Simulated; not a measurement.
**LiPS3: what the settings do to the optical spectrum**

Settings are changed, step by step, from a base run on LiPS3.

Main program and level: unnamed code; DFT, PBE, plane-wave PAW, default files, scalar-relativistic, independent-particle optical response without local fields.

Most raw output is cut from this account.

**1. The structure**

It takes space group C2/m (No. 12, monoclinic). The conventional cell has a = 11.116 Å, b = 7.007 Å, c = 6.525 Å, α = 90.00°, β = 125.57°, γ = 90.00°. S has 1 P at 1.96 Å and 2 Li at 2.56 Å nearest. Nearest to S lie 1 P at 1.98 Å and 2 Li at 2.60 Å. Nearest to S lie 2 P at 2.14 Å. P has 4 S at 1.96 to 2.14 Å nearest. Nearest to Li lie 4 S at 2.56 to 2.60 Å. Farther neighbours and most contacts between anions are not listed.

**2. Spectrum**

With the density converged, the vertical transitions are summed over the zone.

File input.yaml:

```yaml
crystal:
  lattice:
    - [5.5578, -3.5035, 0.0]
    - [5.5578, 3.5035, 0.0]
    - [-3.7957895619, 0.0, 5.3074392707]
  atoms:
    - { symbol: S, position: [0.6808, 0.6808, 0.0615] }
    - { symbol: S, position: [0.3192, 0.3192, 0.9385] }
    - { symbol: S, position: [0.8022, 0.8022, 0.6739] }
    - { symbol: S, position: [0.1978, 0.1978, 0.3261] }
    - { symbol: S, position: [0.7788, 0.2212, 0.5] }
    - { symbol: S, position: [0.2212, 0.7788, 0.5] }
    - { symbol: P, position: [0.8461, 0.8461, 0.4194] }
    - { symbol: P, position: [0.1539, 0.1539, 0.5806] }
    - { symbol: Li, position: [0.2407, 0.7593, 0.0] }
    - { symbol: Li, position: [0.7593, 0.2407, 0.0] }
kpoints:
  mp_grid: { grid: [4, 4, 4] }
scf:
  occupations: { method: fixed }
hamiltonian:
  xc: pbe
  pseudopotentials: { kind: paw }
output:
  optics:
    e_range: [0, 14]
    de: 0.05
    sigma: 0.15
    nscf_kmesh: { grid: [4, 4, 4] }
    bands: { spectra_wanted_up_to: 14 }
```

Run with:

```sh
> dft run input.yaml --threads 4 --pin off --max-ram 8192MiB --backend cpu --events-out ev --progress --plain --runs-dir out
```

Wall time 45 s (4 threads of Arm Neoverse V2, shared host); peak memory 1.8 GiB; 2.9 min of CPU time.

This step gave:

| Quantity | Value |
| --- | --- |
| electronic dielectric constant ε∞, mean over x, y and z (by symmetry where fewer were run) | 6.150 |
| absorption onset, first axis (α over 10⁴ cm⁻¹, or the direct gap if that lies higher) | 2.237 eV |
| main peak of Im epsilon, first axis | 7.478 eV |
| photocurrent from vertical transitions in a film 500 nm thick on a perfect mirror (two passes), AM1.5G, no front reflection, all carriers collected | 9.804 mA/cm² |
| least direct gap on the mesh | 2.237 eV |
| bands summed | 82 |
| spectra valid up to | 18.64 eV |
| program's estimate of the k-sum error in Im epsilon | 0.11 % |
| electrons in the f-sum | 40.37 |

The Im ε has structure finer than the step of the table below, so its rows give means over 0.5 eV, whole bins alone (the curve runs from 0 to 14 eV). Peaks (eV: height): E ∥ x 3.35: 8.15, 7.50: 14.6; E ∥ y 3.70: 4.56, 8.35: 13.1; E ∥ z 3.55: 4.94, 5.35: 10.8, 8.25: 8.73.

Table of Im ε by photon energy; means over each step:

```tsv
photon energy (eV)	E ∥ x	E ∥ y	E ∥ z
1.5	0	0	0
2.0	0.0573	0.0556	0.0221
2.5	2.08	1.50	0.999
3.0	4.77	1.84	2.72
3.5	7.51	3.65	4.39
4.0	5.69	3.48	3.71
4.5	6.11	2.49	4.69
5.0	5.90	2.40	8.39
5.5	4.42	2.76	9.50
6.0	4.34	3.21	5.56
6.5	5.77	4.89	6.29
7.0	8.67	5.75	6.52
7.5	13.1	7.52	7.69
8.0	7.69	9.12	8.26
8.5	5.49	11.2	6.79
9.0	4.99	6.89	6.12
9.5	4.11	5.70	4.89
10.0	3.45	4.43	3.75
10.5	2.71	3.70	2.73
11.0	2.08	2.75	2.10
11.5	1.55	2.29	1.61
12.0	1.38	1.74	1.37
12.5	1.08	1.36	1.30
13.0	0.955	1.07	1.02
13.5	0.822	0.937	0.861
```

**3. Functional LDA**

The cell stays as it is, so only the potential changes with the functional.

This step: DFT, LDA, plane-wave PAW, default files, scalar-relativistic, independent-particle optical response without local fields.

Edit input.yaml of step 2 so:

```diff
@@ -21,3 +21,3 @@
 hamiltonian:
-  xc: pbe
+  xc: lda
   pseudopotentials: { kind: paw }
```

Wall time 45 s (4 threads); peak memory 1.8 GiB.

Read-outs, printed or worked out from the files:

- electronic dielectric constant ε∞, mean over x, y and z (by symmetry where fewer were run): 6.502
- absorption onset, first axis (α over 10⁴ cm⁻¹, or the direct gap if that lies higher): 2.122 eV
- main peak of Im epsilon, first axis: 7.380 eV
- photocurrent from vertical transitions in a film 500 nm thick on a perfect mirror (two passes), AM1.5G, no front reflection, all carriers collected: 11.89 mA/cm²
- least direct gap on the mesh: 2.122 eV
- spectra valid up to: 18.38 eV
- electrons in the f-sum: 40.28

The Im ε, E ∥ x has structure finer than the step of the table below, so its rows give means over 0.5 eV, whole bins alone (the curve runs from 0 to 14 eV). Peaks (eV: height): base run 3.35: 8.15, 7.50: 14.6; functional LDA 3.20: 8.66, 7.40: 14.0.

The runs together, line E ∥ x. The Im ε, E ∥ x by photon energy; means over each step:

```tsv
photon energy (eV)	base run	functional LDA
1.5	0	0
2.0	0.0573	0.310
2.5	2.08	2.88
3.0	4.77	6.35
3.5	7.51	7.56
4.0	5.69	5.91
4.5	6.11	6.67
5.0	5.90	6.09
5.5	4.42	4.60
6.0	4.34	5.20
6.5	5.77	6.68
7.0	8.67	10.1
7.5	13.1	12.1
8.0	7.69	7.04
8.5	5.49	4.97
9.0	4.99	4.91
9.5	4.11	3.91
10.0	3.45	3.15
10.5	2.71	2.50
11.0	2.08	1.88
11.5	1.55	1.48
12.0	1.38	1.32
12.5	1.08	1.06
13.0	0.955	0.914
13.5	0.822	0.786
```

ε∞ goes from 6.15 to 6.50, the least direct gap goes from 2.24 to 2.12 eV, the onset goes from 2.24 to 2.12 eV and the main peak goes from 7.48 to 7.38 eV, at about the same cost.

**4. Functional r2SCAN**

r2SCAN is a meta-GGA; through the kinetic-energy density it tends to open gaps somewhat over a GGA.

This step: DFT, r2SCAN, plane-wave PAW, default files, scalar-relativistic, independent-particle optical response without local fields.

Edit input.yaml of step 3 so:

```diff
@@ -21,3 +21,3 @@
 hamiltonian:
-  xc: lda
+  xc: r2scan
   pseudopotentials: { kind: paw }
```

Wall time 82 s (4 threads); peak memory 2.4 GiB.

Numbers from this step:

```
electronic dielectric constant ε∞, mean over x, y and z (by symmetry where fewer were run)                                                          : 5.531
absorption onset, first axis (α over 10⁴ cm⁻¹, or the direct gap if that lies higher)                                                               : 2.560 eV
main peak of Im epsilon, first axis                                                                                                                 : 7.980 eV
photocurrent from vertical transitions in a film 500 nm thick on a perfect mirror (two passes), AM1.5G, no front reflection, all carriers collected : 5.349 mA/cm²
least direct gap on the mesh                                                                                                                        : 2.560 eV
spectra valid up to                                                                                                                                 : 19.73 eV
program's estimate of the k-sum error in Im epsilon                                                                                                 : 0.12 %
electrons in the f-sum                                                                                                                              : 42.48
```

The runs together, line E ∥ x. Im ε, E ∥ x against photon energy; read off at these points:

```tsv
photon energy (eV)	base run	functional r2SCAN
1.750	0	0
2.000	0.00225	0
2.250	0.446	1.3e-4
2.500	2.47	0.105
2.750	2.87	1.52
3.000	4.27	2.17
3.250	7.86	2.99
3.350	8.15	3.61
3.500	7.76	5.54
3.700	6.41	7.14
3.750	5.97	7.00
4.000	5.54	6.08
4.250	6.10	4.76
4.500	6.09	5.42
4.750	6.09	5.73
5.000	6.05	5.26
5.250	5.16	5.52
5.500	4.32	5.12
5.750	3.92	4.50
6.000	4.23	3.80
6.250	5.17	3.50
6.500	5.64	3.91
6.750	6.79	4.77
7.000	8.42	5.12
7.250	11.5	6.27
7.500	14.6	7.95
7.750	10.4	10.7
8.000	7.19	14.2
8.250	6.69	10.4
8.500	5.32	7.18
8.750	4.76	6.39
9.000	5.15	5.52
9.250	4.89	4.59
9.500	3.90	5.14
9.750	3.75	4.60
10.000	3.54	4.24
10.250	2.94	3.62
10.500	2.74	3.68
10.750	2.43	3.14
11.000	2.08	2.82
11.250	1.74	2.57
11.500	1.52	2.26
11.750	1.45	1.93
12.000	1.41	1.67
12.250	1.20	1.46
12.500	1.06	1.42
12.750	1.00	1.34
13.000	0.960	1.14
13.250	0.896	1.02
13.500	0.818	0.964
13.750	0.759	0.939
14.000	0.731	0.883
```

ε∞ goes from 6.15 to 5.53, the least direct gap goes from 2.24 to 2.56 eV, the onset goes from 2.24 to 2.56 eV and the main peak goes from 7.48 to 7.98 eV, at 1.8 times the base run's time.

**5. Static response with local fields, r2SCAN**

Perturbation theory gives the static response with local fields and the functional's kernel, and it needs no empty bands.

This step: DFT, r2SCAN, plane-wave PAW, default files, scalar-relativistic, static field response by perturbation theory with local fields.

Edit input.yaml of step 4 so:

```diff
@@ -23,8 +23,2 @@
   pseudopotentials: { kind: paw }
-output:
-  optics:
-    e_range: [0, 14]
-    de: 0.05
-    sigma: 0.15
-    nscf_kmesh: { grid: [4, 4, 4] }
-    bands: { spectra_wanted_up_to: 14 }
+dielectric: {}
```

The job ended after 2.4 min (4 threads; peak memory 3 GiB).

This step gave:

```
electronic dielectric constant ε∞, mean over x, y and z (by symmetry where fewer were run) : 4.784
```

ε∞ with local fields:

```
5.50 0.00 0.08
0.00 4.14 0.00
0.08 0.00 4.71
```

Diagonal elements. Born, by row:

```tsv
atom	Z*xx (e)	Z*yy (e)	Z*zz (e)
S1	-1.406	-0.76	-2.178
S2	-1.406	-0.76	-2.178
S3	-1.871	-0.912	-1.575
S4	-1.871	-0.912	-1.575
S5	-1.689	-0.559	-0.759
S6	-1.689	-0.559	-0.759
P7	3.852	1.061	3.178
P8	3.852	1.061	3.178
Li9	1.115	1.17	1.334
Li10	1.115	1.17	1.334
```

The principal values of the ε∞ with local fields are 4.14, 4.70 and 5.51.

**6. The ladder**

Missteps, static runs and runs along another axis are left out of this table.

Times are for 4 threads of Arm Neoverse V2, shared host. The runs compared:

```tsv
no.	run	electronic dielectric constant ε∞, mean over x, y and z (by symmetry where fewer were run)	absorption onset, first axis (α over 10⁴ cm⁻¹, or the direct gap if that lies higher) (eV)	main peak of Im epsilon, first axis (eV)	time	memory (GiB)
1	spectrum	6.150	2.237	7.478	45 s	1.8
2	functional LDA	6.502	2.122	7.380	45 s	1.8
3	functional r2SCAN	5.531	2.560	7.980	82 s	2.4
```

**7. Outcome**

```
electronic dielectric constant ε∞, mean over x, y and z (by symmetry where fewer were run) (independent particles)                                  : 6.15
absorption onset, first axis (α over 10⁴ cm⁻¹, or the direct gap if that lies higher)                                                               : 2.24 eV
main peak of Im epsilon, first axis                                                                                                                 : 7.48 eV
photocurrent from vertical transitions in a film 500 nm thick on a perfect mirror (two passes), AM1.5G, no front reflection, all carriers collected : 9.80 mA/cm²
electronic dielectric constant ε∞, mean over x, y and z (by symmetry where fewer were run) (static response with local fields, r2SCAN)              : 4.78
```

ε∞ moves most in “functional r2SCAN” (-10 %) and “functional LDA” (+6 %). Absorption passes 10⁴ cm⁻¹ from the direct gap on, 2.24 eV, inside the visible range. Across the runs of step 6 the electronic dielectric constant ε∞, mean over x, y and z (by symmetry where fewer were run) runs from 5.53 (functional r2SCAN) to 6.50 (functional LDA), while the wall time spans a factor of 1.8. In the base spectrum excitons and phonon-assisted transitions are missing, and so are local fields; PBE gaps are as a rule too small, which pulls the onset down and ε∞ up. In the base run ε includes the program's bounded estimate of what the bands above those summed add.

[Logs are printed without paths, hosts, clocks, repeated set-up lines and the standing remarks that a program may print on its own settings, such as how far it seeks lower states.]

[Hosts, paths, dates, database ids (printed as entryN), source tags and the programs' standing remarks are cut or masked in the printed files.]
